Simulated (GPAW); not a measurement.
# Cost against accuracy in the optics of Si2W

How far do the settings move the optical read-outs of Si2W?

Program: GPAW 26.7.0. Level of theory: DFT, PBE, plane-wave PAW (GPAW data sets), scalar-relativistic, RPA, optical limit. Results are calculated unless marked as measured.

Report form: the programs' logs are mostly left out.

### 1. The structure

The structure is tetragonal, space group I4/mmm (No. 139). Conventional cell: a = 3.214 Å, b = 3.214 Å, c = 7.830 Å, α = 90.00°, β = 90.00°, γ = 90.00°. W has 10 Si at 2.62 Å nearest. Nearest to Si lie 5 Si at 2.59 to 2.63 Å and 5 W at 2.62 Å. Farther neighbours are not listed.

### 2. Ground state

First the ground state: is it a metal or has it a gap?

This step: DFT, PBE, plane-wave PAW (GPAW data sets), scalar-relativistic, ground state (GPAW 26.7.0).

File gs.py:

```python
from ase import Atoms
from ase.dft.bandgap import bandgap
from gpaw import GPAW, PW, FermiDirac

atoms = Atoms(['W', 'Si', 'Si'],
              cell=[[-1.606900000000, 1.606900000000, 3.914950000000],
                    [1.606900000000, -1.606900000000, 3.914950000000],
                    [1.606900000000, 1.606900000000, -3.914950000000]],
              scaled_positions=[[0.000000000000, 0.000000000000, 0.000000000000],
                                [0.665300000000, 0.665300000000, 0.000000000000],
                                [0.334700000000, 0.334700000000, 0.000000000000]],
              pbc=[True, True, True])
atoms.calc = GPAW(mode=PW(400), xc='PBE', kpts={'size': (10, 10, 10), 'gamma': True},
                  occupations=FermiDirac(0.05), maxiter=150, txt='gs.txt')
print('energy (eV)', atoms.get_potential_energy())
print('Fermi level (eV)', atoms.calc.get_fermi_level())
print('valence electrons', atoms.calc.get_number_of_electrons())
print('gap (eV)', bandgap(atoms.calc, output=None)[0])
print('direct gap (eV)', bandgap(atoms.calc, direct=True, output=None)[0])
atoms.calc.write('gs.gpw')
```

Launch:

```sh
$ OMP_NUM_THREADS=1 python gs.py
```

Wall time 39 s (1 thread of Arm Neoverse V1, shared host); peak memory 0.17 GiB.

Read-outs, printed or worked out from the files:

```
energy       : -23.35 eV
Fermi energy : 12.70 eV
electrons    : 22
```

There are states at the Fermi level within the smearing, so the occupations stay smeared and the carriers get a Drude term.

### 3. Bands for the response

At the fixed density, many empty bands are solved on the mesh of the response, since the spectrum sums over them.

This step: DFT, PBE, plane-wave PAW (GPAW data sets), scalar-relativistic, bands at fixed density (GPAW 26.7.0).

File nscf.py:

```python
from ase.dft.bandgap import bandgap
from gpaw import GPAW, FermiDirac

calc = GPAW('gs.gpw').fixed_density(kpts={'size': (24, 24, 24), 'gamma': True}, nbands=39, convergence={'bands': 33},
                                    occupations=FermiDirac(0.05), txt='nscf.txt')
print('gap (eV)', bandgap(calc, output=None)[0])
print('direct gap (eV)', bandgap(calc, direct=True, output=None)[0])
print('top band over the Fermi level (eV)', min(calc.get_eigenvalues(kpt=k)[32] for k in range(len(calc.get_ibz_k_points()))) - calc.get_fermi_level())
calc.write('full.gpw', mode='all')
```

Launch:

```sh
$ OMP_NUM_THREADS=1 python nscf.py
```

Wall time 20 min (1 thread); peak memory 0.84 GiB.

### 4. Dielectric function, RPA

Local fields let the induced charge screen the field inside the cell, which as a rule lowers ε, most along directions where the density is uneven.

This step: DFT, PBE, plane-wave PAW (GPAW data sets), scalar-relativistic, RPA, optical limit (GPAW 26.7.0).

File df.py:

```python
from gpaw.response.df import DielectricFunction

df = DielectricFunction('full.gpw', frequencies={'type': 'nonlinear', 'domega0': 0.03, 'omega2': 8},
                        ecut=30,
                        eta=0.1,
                        nbands=33,
                        rate=0.05,
                        txt='df.txt')
for direction in ['x', 'z']:
    df.get_dielectric_function(xc='RPA', direction=direction, filename=f'df_{direction}.csv')
```

Launch:

```sh
$ OMP_NUM_THREADS=1 python df.py
```

Elapsed: 3.1 min, on 1 thread; peak memory 0.32 GiB.

Read-outs, printed or worked out from the files:

- main peak of the optical conductivity above 1 eV, first axis: 5.100 eV

Im ε against photon energy; read off at these points:

```tsv
photon energy (eV)	E ∥ x	E ∥ z
0.50	8.13	6.81
1.00	3.52	2.50
1.50	5.56	7.68
2.00	5.72	13.1
2.50	13.7	33.3
2.74	15.5	36.2
3.00	15.2	32.5
3.50	15.7	21.6
4.00	25.0	19.0
4.50	24.3	20.0
5.00	27.6	20.4
5.08	28.2	19.6
5.50	24.0	16.9
6.00	20.4	16.7
6.50	17.3	16.6
7.00	13.0	16.5
7.50	7.68	10.2
8.00	6.27	7.04
8.50	4.67	5.06
9.00	3.79	3.83
9.50	3.54	2.86
10.00	2.76	2.26
10.50	2.02	1.58
11.00	1.76	1.42
11.50	1.37	1.01
12.00	1.29	0.901
12.50	1.04	0.745
13.00	0.988	0.700
13.50	0.861	0.572
14.00	0.712	0.443
14.50	0.578	0.360
```

The Im ε (E ∥ x) has its highest peak at 5.08 eV.

### 5. Broadening, 0.5 eV

Only the lines' width or shape changes, not the transitions.

File df.py:

```python
from gpaw.response.df import DielectricFunction

df = DielectricFunction('full.gpw', frequencies={'type': 'nonlinear', 'domega0': 0.03, 'omega2': 8},
                        ecut=30,
                        eta=0.5,
                        nbands=33,
                        rate=0.05,
                        txt='df.txt')
for direction in ['x']:
    df.get_dielectric_function(xc='RPA', direction=direction, filename=f'df_{direction}.csv')
```

Launch:

```sh
$ OMP_NUM_THREADS=1 python df.py
```

It took 3.2 min on 1 thread; peak memory 0.32 GiB.

Read-outs, printed or worked out from the files:

```
main peak of the optical conductivity above 1 eV, first axis : 5.418 eV
```

The runs together. Im ε against photon energy; read off at these points:

```tsv
photon energy (eV)	base run	broadening, 0.5 eV
0.50	8.13	7.87
1.00	3.52	3.99
1.50	5.56	5.30
2.00	5.72	7.46
2.50	13.7	11.1
3.00	15.2	13.6
3.50	15.7	15.9
4.00	25.0	19.4
4.50	24.3	21.1
5.00	27.6	21.9
5.08	28.2	21.9
5.50	24.0	20.7
6.00	20.4	18.3
6.50	17.3	15.5
7.00	13.0	12.1
7.50	7.68	8.91
8.00	6.27	6.87
8.50	4.67	5.44
9.00	3.79	4.44
9.50	3.54	3.78
10.00	2.76	3.11
10.50	2.02	2.50
11.00	1.76	2.08
11.50	1.37	1.75
12.00	1.29	1.51
12.50	1.04	1.31
13.00	0.988	1.16
13.50	0.861	1.01
14.00	0.712	0.859
14.50	0.578	0.723
```

The conductivity's main peak above 1 eV goes from 5.10 to 5.42 eV, at about the same cost with the bands' step included (this step alone took 3.2 min, against 3.1 min). The two runs hold different numbers of directions, so their times don't compare closely.

### 6. Fewer bands

The geometry of step 4 again, with the band count changed.

How many empty bands does the window need?

df.py: that of step 5 with these lines changed.

```diff
@@ -4,4 +4,4 @@
                         ecut=30,
-                        eta=0.5,
-                        nbands=33,
+                        eta=0.1,
+                        nbands=18,
                         rate=0.05,
```

Launch:

```sh
$ OMP_NUM_THREADS=1 python df.py
```

The job ended after 92 s (1 thread; peak memory 0.32 GiB).

Numbers from this step:

* main peak of the optical conductivity above 1 eV, first axis: 5.102 eV

The runs together. Table of Im ε by photon energy; read off at these points:

```tsv
photon energy (eV)	base run	fewer bands
0.50	8.13	8.12
1.00	3.52	3.51
1.50	5.56	5.56
2.00	5.72	5.70
2.50	13.7	13.5
3.00	15.2	15.0
3.50	15.7	15.6
4.00	25.0	24.9
4.50	24.3	24.3
5.00	27.6	27.6
5.08	28.2	28.2
5.50	24.0	24.1
6.00	20.4	20.5
6.50	17.3	17.5
7.00	13.0	13.2
7.50	7.68	7.75
8.00	6.27	6.32
8.50	4.67	4.69
9.00	3.79	3.73
9.50	3.54	3.35
10.00	2.76	2.46
10.50	2.02	1.72
11.00	1.76	1.37
11.50	1.37	0.894
12.00	1.29	-
12.50	1.04	-
13.00	0.988	-
13.50	0.861	-
14.00	0.712	-
14.50	0.578	-
```

The conductivity's main peak above 1 eV stays at 5.10 eV, at about the same cost with the bands' step included (this step alone took 92 s, against 3.1 min). The two runs hold different numbers of directions, so their times don't compare closely.

### 7. Runs side by side

Times include the step that made the bands; memory is that of the last step alone.

Times are for 1 thread of Arm Neoverse V1, shared host. The series side by side:

```tsv
no.	run	main peak of the optical conductivity above 1 eV, first axis (eV)	time	memory (GiB)
1	dielectric function, RPA	5.100	23 min	0.32
2	broadening, 0.5 eV	5.418	23 min	0.32
3	fewer bands	5.102	22 min	0.32
```

### 8. What came out

| Quantity | Value |
| --- | --- |
| main peak of the optical conductivity above 1 eV, first axis | 5.10 eV |

What this shows: The conductivity's main peak above 1 eV moves most in “broadening, 0.5 eV” (+6 %). It changes by under 1 % in “fewer bands”. The carriers' damping of 0.05 eV is typed, not computed; it shapes the response at the lowest energies. Spin-orbit coupling is left out although heavy atoms are present. The sum runs over mesh points, so small or evenly spaced maxima can still be ripples of the mesh. In this version of GPAW the matrix elements of the optical limit are incomplete, which can lower ε − 1 by up to a tenth where first-row anions or d states rule, and shift it by more in d metals. GPAW's carrier term has the form −ωp²/(ω + i·rate)², which damps like twice the rate and fails at low energy, so the curves leave the lowest energies out.

[Machine, clock and banner lines and Python warnings are left out of the logs.]

[Logs are printed without paths, hosts, clocks, repeated set-up lines and the standing remarks that a program may print on its own settings, such as how far it seeks lower states.]

[Hosts, paths, dates, database ids (printed as entryN), source tags and the programs' standing remarks are cut or masked in the printed files.]
